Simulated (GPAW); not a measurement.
**LiH (Fm-3m): changed settings of a GW run in GPAW**

Aim: change inputs of a GW run on LiH (Fm-3m) and see what moves.

Main program and level: GPAW 26.7.0; PBE and many-body steps on it, plane waves.

The database entry behind the starting cell differs from later determinations by our own check (the deuteride, about 0.2 % short), so it need not match the best structure at ambient conditions.

## Step 1: The structure

Symmetry: Fm-3m, No. 225, cubic system. Conventional cell: a = 4.074 Å, b = 4.074 Å, c = 4.074 Å, α = 90.00°, β = 90.00°, γ = 90.00°. Nearest to Li lie 6 H at 2.04 Å. H has 6 Li at 2.04 Å nearest. Farther neighbours are not listed.

As a file:

```
Li H
1.0
     0.00000    2.03675    2.03675
     2.03675    0.00000    2.03675
     2.03675    2.03675    0.00000
Li H
1 1
Direct
  0.00000 0.00000 0.00000
  0.50000 0.50000 0.50000
```

The cell and positions come from the Crystallography Open Database and are kept as given unless a step says otherwise.

## Step 2: Base

This step: GPAW 26.7.0; G0W0 on PBE, plane waves, PAW.

G0W0 replaces the xc potential by the self-energy, built once from these orbitals. Only a window of levels is corrected, while the sums run over the empty bands that the input names.

run.py

```python
import json
import numpy as np
from gpaw.mpi import world
from gpaw.response.g0w0 import G0W0

gw = G0W0('full.gpw',
    filename='gw',
    kpts=[0, 24],
    bands=(0, 3),
    ecut=175,
    nbands=88,
    integrate_gamma='WS',
    ppa=True)
gw.calculate()
res = {mode: {k: v for k, v in r.items() if k != 'sigma_eskwn'}
       for mode, r in gw.all_results.items()}

if world.rank == 0:
    with open('result.json', 'w') as f:
        json.dump(res, f, default=lambda x: x.tolist())
```

Launch:

```console
mpirun -n 4 gpaw python run.py
```

Numbers of over 12 decimals in the logs are rounded to 6 here.

What it wrote:

```text
Using integrator: PointIntegrator
FrequencyGridDescriptor(from 0.000+0.000j to 0.000+27.211j eV, 2 points)
Nonperiodic BCs:  [False False False]
Using integrator: PointIntegrator
FrequencyGridDescriptor(from 0.000+0.000j to 0.000+27.211j eV, 2 points)
Nonperiodic BCs:  [False False False]
  ___  _ _ _
 |   || | | |
 | | || | | |
 |__ ||_____|
 |___|

BZ k-points: Symmetries present (total): 48

  [... matrices ...]
512 k-points: 8 x 8 x 8 Monkhorst-Pack grid + [1/16,1/16,1/16]
29 k-points in the irreducible part of the Brillouin zone
       k-points in crystal coordinates                weights
   0:     0.00000000    0.00000000    0.00000000          1/512
   1:     0.12500000    0.12500000    0.00000000          6/512
   2:     0.12500000    0.12500000    0.12500000          8/512
   3:     0.25000000    0.12500000    0.12500000         12/512
   4:     0.25000000    0.25000000    0.00000000          6/512
   5:     0.25000000    0.25000000    0.12500000         24/512
   6:     0.25000000    0.25000000    0.25000000          8/512
   7:     0.37500000    0.25000000   -0.37500000         24/512
   8:     0.37500000    0.25000000    0.12500000         24/512
   9:     0.37500000    0.25000000    0.25000000         24/512
          ...
  28:     0.50000000    0.50000000    0.50000000          4/512

Distributing spins, k-points and bands (1 x 2 x 3) over 4 processes
Number of blocks: 1

Quasi particle states:
k-points (IBZ indices): [0, 24]
Band range: (0, 3)
  [... matrices ...]
Computational parameters:
Plane wave cut-off: 175 eV
Number of bands: 88
Coulomb cutoff: None
Broadening: 0.1 eV

fxc modes: GW
Kernel: RPA
Using Godby-Needs plasmon-pole approximation:
  Fitting energy: i*E0, E0 = 1.000 Hartree
Summing all q:

Calculating screened Coulomb potential
No Coulomb truncation
FrequencyGridDescriptor(from 0.000+0.000j to 0.000+27.211j eV, 2 points)
Removing empty qpoint cache files...

Calculating chi0 body with:
    Ground state adapter containing:
    Number of spins: 1
    Number of kpoints: 512
    Number of irreducible kpoints: 29
    Number of completely occupied states: 1
    Number of partially occupied states: 1
    Occupied states memory: 0.088989 M / cpu

    Linear response parametrization:
    q_c: [0.0, 0.0, 0.0]
    Number of frequency points: 2
    Planewave cutoff: 175.0
    Number of bands: 88
    Number of planewaves: 89
    Broadening (eta): 1e-06
    comm.size: 4
    kncomm.size: 4
    blockcomm.size: 1

    Memory estimate of potentially large arrays:
        chi0_wGG: 0.241730 M / cpu
Integrating chi0 body.

Symmetries of q_c:
    Direct symmetries (Uq -> q): 48
    Indirect symmetries (TUq -> q): 0
In total 48 allowed symmetries.

  [... matrices ...]
29 groups of equivalent kpoints. 94.3359375% reduction.

Integral kind: response function
Integrating chi0 head and wings.

Symmetries of q_c:
    Direct symmetries (Uq -> q): 48
    Indirect symmetries (TUq -> q): 0
In total 48 allowed symmetries.

  [... matrices ...]
29 groups of equivalent kpoints. 94.3359375% reduction.

Integral kind: response function wings

Calculating chi0 body with:
    Ground state adapter containing:
    Number of spins: 1
    Number of kpoints: 512
    Number of irreducible kpoints: 29
    Number of completely occupied states: 1
    Number of partially occupied states: 1
    Occupied states memory: 0.088989 M / cpu

[... the further q-points ...]

Results:
f:      Occupation numbers
eps:     KS-eigenvalues [eV]
vxc:     KS vxc [eV]
exx:     Exact exchange [eV]
sigma:   Self-energies [eV]
dsigma:  Self-energy derivatives
Z:       Renormalization factors
qp:      QP-energies [eV]

k-point 0 (0): (0.000, 0.000, 0.000)                GW
band       f     eps     vxc     exx   sigma  dsigma       Z      qp
                                                                   GW
   0   1.000  -5.649  -9.929 -15.692   3.319  -0.407   0.711  -7.387
   1   0.000  15.084 -11.919  -4.899  -6.194  -0.490   0.671  15.639
   2   0.000  17.137  -8.503  -2.285  -5.222  -0.454   0.688  17.822

k-point 1 (24): (0.500, 0.500, 0.000)                GW
band       f     eps     vxc     exx   sigma  dsigma       Z      qp
                                                                   GW
   0   1.000  -0.369 -11.348 -14.549   1.368  -0.292   0.774  -1.787
   1   0.000   2.629  -7.632  -3.729  -3.194  -0.228   0.815   3.207
   2   0.000  10.217  -8.083  -2.612  -4.394  -0.282   0.780  11.057
```

Wall time 2.7 min (4 MPI ranks of Intel Xeon Platinum 8259CL at 2.50GHz (Skylake/Cascade Lake), shared host); peak memory 0.82 GiB; 11 min of CPU time.

Numbers from this step:

```yaml
g0w0_gap_on_the_points_computed: 4.994 eV
least_direct_g0w0_gap_on_the_computed_points: 4.994 eV
z_at_the_valence_top: 0.7739
z_at_the_conduction_bottom: 0.8146
starting_gap_on_the_mesh: 2.999 eV
k_of_the_valence_top: 0.5, 0.5, 0
k_of_the_conduction_bottom: 0.5, 0.5, 0
```

The gap on the mesh goes from 3.00 eV to 4.99 eV, a correction of +2.00 eV.

## Step 3: Treatment of q = 0

Edit run.py of step 2 so:

```diff
@@ -11,3 +11,3 @@
     nbands=88,
-    integrate_gamma='WS',
+    integrate_gamma='reciprocal',
     ppa=True)
```

Launch:

```console
mpirun -n 4 gpaw python run.py
```

What it wrote:

```text
Using integrator: PointIntegrator
FrequencyGridDescriptor(from 0.000+0.000j to 0.000+27.211j eV, 2 points)
Nonperiodic BCs:  [False False False]
Using integrator: PointIntegrator
FrequencyGridDescriptor(from 0.000+0.000j to 0.000+27.211j eV, 2 points)
Nonperiodic BCs:  [False False False]
  ___  _ _ _
 |   || | | |
 | | || | | |
 |__ ||_____|
 |___|

BZ k-points: Symmetries present (total): 48

  [... matrices ...]
512 k-points: 8 x 8 x 8 Monkhorst-Pack grid + [1/16,1/16,1/16]
29 k-points in the irreducible part of the Brillouin zone
       k-points in crystal coordinates                weights
   0:     0.00000000    0.00000000    0.00000000          1/512
   1:     0.12500000    0.12500000    0.00000000          6/512
   2:     0.12500000    0.12500000    0.12500000          8/512
[...]
9:     0.37500000    0.25000000    0.25000000         24/512
          ...
  28:     0.50000000    0.50000000    0.50000000          4/512

Distributing spins, k-points and bands (1 x 2 x 3) over 4 processes
Number of blocks: 1

Quasi particle states:
k-points (IBZ indices): [0, 24]
Band range: (0, 3)
  [... matrices ...]
Computational parameters:
Plane wave cut-off: 175 eV
Number of bands: 88
Coulomb cutoff: None
Broadening: 0.1 eV

fxc modes: GW
Kernel: RPA
Using Godby-Needs plasmon-pole approximation:
  Fitting energy: i*E0, E0 = 1.000 Hartree
Summing all q:

Calculating screened Coulomb potential
No Coulomb truncation
FrequencyGridDescriptor(from 0.000+0.000j to 0.000+27.211j eV, 2 points)
Removing empty qpoint cache files...

Calculating chi0 body with:
    Ground state adapter containing:
    Number of spins: 1
    Number of kpoints: 512
    Number of irreducible kpoints: 29
    Number of completely occupied states: 1
[...]
Number of frequency points: 2
    Planewave cutoff: 175.0
    Number of bands: 88
    Number of planewaves: 89
    Broadening (eta): 1e-06
    comm.size: 4
    kncomm.size: 4
    blockcomm.size: 1

    Memory estimate of potentially large arrays:
        chi0_wGG: 0.241730 M / cpu
Integrating chi0 body.

Symmetries of q_c:
    Direct symmetries (Uq -> q): 48
    Indirect symmetries (TUq -> q): 0
In total 48 allowed symmetries.

  [... matrices ...]
29 groups of equivalent kpoints. 94.3359375% reduction.

Integral kind: response function
Integrating chi0 head and wings.

Symmetries of q_c:
    Direct symmetries (Uq -> q): 48
    Indirect symmetries (TUq -> q): 0
In total 48 allowed symmetries.

  [... matrices ...]
29 groups of equivalent kpoints. 94.3359375% reduction.

Integral kind: response function wings

Calculating chi0 body with:
    Ground state adapter containing:
    Number of spins: 1
    Number of kpoints: 512
    Number of irreducible kpoints: 29
    Number of completely occupied states: 1
    Number of partially occupied states: 1
    Occupied states memory: 0.088989 M / cpu

[... the further q-points ...]

Results:
f:      Occupation numbers
eps:     KS-eigenvalues [eV]
vxc:     KS vxc [eV]
exx:     Exact exchange [eV]
sigma:   Self-energies [eV]
dsigma:  Self-energy derivatives
Z:       Renormalization factors
qp:      QP-energies [eV]

k-point 0 (0): (0.000, 0.000, 0.000)                GW
band       f     eps     vxc     exx   sigma  dsigma       Z      qp
                                                                   GW
   0   1.000  -5.649  -9.929 -15.692   3.127  -0.393   0.718  -7.542
   1   0.000  15.084 -11.919  -4.899  -5.998  -0.474   0.678  15.778
   2   0.000  17.137  -8.503  -2.285  -5.033  -0.437   0.696  17.962

k-point 1 (24): (0.500, 0.500, 0.000)                GW
band       f     eps     vxc     exx   sigma  dsigma       Z      qp
                                                                   GW
   0   1.000  -0.369 -11.348 -14.549   1.238  -0.281   0.781  -1.902
   1   0.000   2.629  -7.632  -3.729  -3.060  -0.216   0.822   3.322
   2   0.000  10.217  -8.083  -2.612  -4.212  -0.269   0.788  11.209
```

Wall time 2.7 min (4 MPI ranks); peak memory 0.95 GiB.

This step gave:

```yaml
g0w0_gap_on_the_points_computed: 5.224 eV
least_direct_g0w0_gap_on_the_computed_points: 5.224 eV
z_at_the_valence_top: 0.7808
z_at_the_conduction_bottom: 0.8221
starting_gap_on_the_mesh: 2.999 eV
k_of_the_valence_top: 0.5, 0.5, 0
k_of_the_conduction_bottom: 0.5, 0.5, 0
```

Against G0W0 in GPAW (8×8×8 mesh, 88 bands, screening to 175 eV, Godby-Needs plasmon pole), the gap moves by +0.230 eV.

## Step 4: Fewer bands

Edit run.py of step 3 so:

```diff
@@ -10,4 +10,4 @@
     ecut=175,
-    nbands=88,
-    integrate_gamma='reciprocal',
+    nbands=21,
+    integrate_gamma='WS',
     ppa=True)
```

Launch:

```console
mpirun -n 4 gpaw python run.py
```

What it wrote:

```text
Using integrator: PointIntegrator
FrequencyGridDescriptor(from 0.000+0.000j to 0.000+27.211j eV, 2 points)
Nonperiodic BCs:  [False False False]
Using integrator: PointIntegrator
FrequencyGridDescriptor(from 0.000+0.000j to 0.000+27.211j eV, 2 points)
Nonperiodic BCs:  [False False False]
  ___  _ _ _
 |   || | | |
 | | || | | |
 |__ ||_____|
 |___|

BZ k-points: Symmetries present (total): 48

  [... matrices ...]
512 k-points: 8 x 8 x 8 Monkhorst-Pack grid + [1/16,1/16,1/16]
29 k-points in the irreducible part of the Brillouin zone
       k-points in crystal coordinates                weights
   0:     0.00000000    0.00000000    0.00000000          1/512
   1:     0.12500000    0.12500000    0.00000000          6/512
   2:     0.12500000    0.12500000    0.12500000          8/512
[...]
9:     0.37500000    0.25000000    0.25000000         24/512
          ...
  28:     0.50000000    0.50000000    0.50000000          4/512

Distributing spins, k-points and bands (1 x 2 x 3) over 4 processes
Number of blocks: 1

Quasi particle states:
k-points (IBZ indices): [0, 24]
Band range: (0, 3)
  [... matrices ...]
Computational parameters:
Plane wave cut-off: 175 eV
Number of bands: 21
Coulomb cutoff: None
Broadening: 0.1 eV

fxc modes: GW
Kernel: RPA
Using Godby-Needs plasmon-pole approximation:
  Fitting energy: i*E0, E0 = 1.000 Hartree
Summing all q:

Calculating screened Coulomb potential
No Coulomb truncation
FrequencyGridDescriptor(from 0.000+0.000j to 0.000+27.211j eV, 2 points)
Removing empty qpoint cache files...

Calculating chi0 body with:
    Ground state adapter containing:
    Number of spins: 1
    Number of kpoints: 512
    Number of irreducible kpoints: 29
    Number of completely occupied states: 1
[...]
Number of frequency points: 2
    Planewave cutoff: 175.0
    Number of bands: 21
    Number of planewaves: 89
    Broadening (eta): 1e-06
    comm.size: 4
    kncomm.size: 4
    blockcomm.size: 1

    Memory estimate of potentially large arrays:
        chi0_wGG: 0.241730 M / cpu
Integrating chi0 body.

Symmetries of q_c:
    Direct symmetries (Uq -> q): 48
    Indirect symmetries (TUq -> q): 0
In total 48 allowed symmetries.

  [... matrices ...]
29 groups of equivalent kpoints. 94.3359375% reduction.

Integral kind: response function
Integrating chi0 head and wings.

Symmetries of q_c:
    Direct symmetries (Uq -> q): 48
    Indirect symmetries (TUq -> q): 0
In total 48 allowed symmetries.

  [... matrices ...]
29 groups of equivalent kpoints. 94.3359375% reduction.

Integral kind: response function wings

Calculating chi0 body with:
    Ground state adapter containing:
    Number of spins: 1
    Number of kpoints: 512
    Number of irreducible kpoints: 29
    Number of completely occupied states: 1
    Number of partially occupied states: 1
    Occupied states memory: 0.088989 M / cpu

[... the further q-points ...]

Results:
f:      Occupation numbers
eps:     KS-eigenvalues [eV]
vxc:     KS vxc [eV]
exx:     Exact exchange [eV]
sigma:   Self-energies [eV]
dsigma:  Self-energy derivatives
Z:       Renormalization factors
qp:      QP-energies [eV]

k-point 0 (0): (0.000, 0.000, 0.000)                GW
band       f     eps     vxc     exx   sigma  dsigma       Z      qp
                                                                   GW
   0   1.000  -5.649  -9.929 -15.692   3.491  -0.396   0.716  -7.277
   1   0.000  15.084 -11.919  -4.899  -5.780  -0.486   0.673  15.919
   2   0.000  17.137  -8.503  -2.285  -4.987  -0.413   0.708  18.008

k-point 1 (24): (0.500, 0.500, 0.000)                GW
band       f     eps     vxc     exx   sigma  dsigma       Z      qp
                                                                   GW
   0   1.000  -0.369 -11.348 -14.549   1.657  -0.290   0.775  -1.565
   1   0.000   2.629  -7.632  -3.729  -3.063  -0.227   0.815   3.314
   2   0.000  10.217  -8.083  -2.612  -4.215  -0.277   0.783  11.201
```

Wall time 51 s (4 MPI ranks); peak memory 0.82 GiB.

This step gave:

```yaml
g0w0_gap_on_the_points_computed: 4.879 eV
least_direct_g0w0_gap_on_the_computed_points: 4.879 eV
z_at_the_valence_top: 0.7750
z_at_the_conduction_bottom: 0.8153
starting_gap_on_the_mesh: 2.999 eV
k_of_the_valence_top: 0.5, 0.5, 0
k_of_the_conduction_bottom: 0.5, 0.5, 0
```

[end of part 1 of 2]

[Paths, hosts, dates, memory and timing lines, banners, echoed tables and standing remarks are left out of the program output.]

[Logs are printed without paths, hosts, clocks, repeated set-up lines and the standing remarks that a program may print on its own settings, such as how far it seeks lower states.]

[Runs of the session that timed out or met a known fault of the program may be left out.]

[Hosts, paths, dates, database ids (printed as entryN), source tags and the programs' standing remarks are cut or masked in the printed files.]
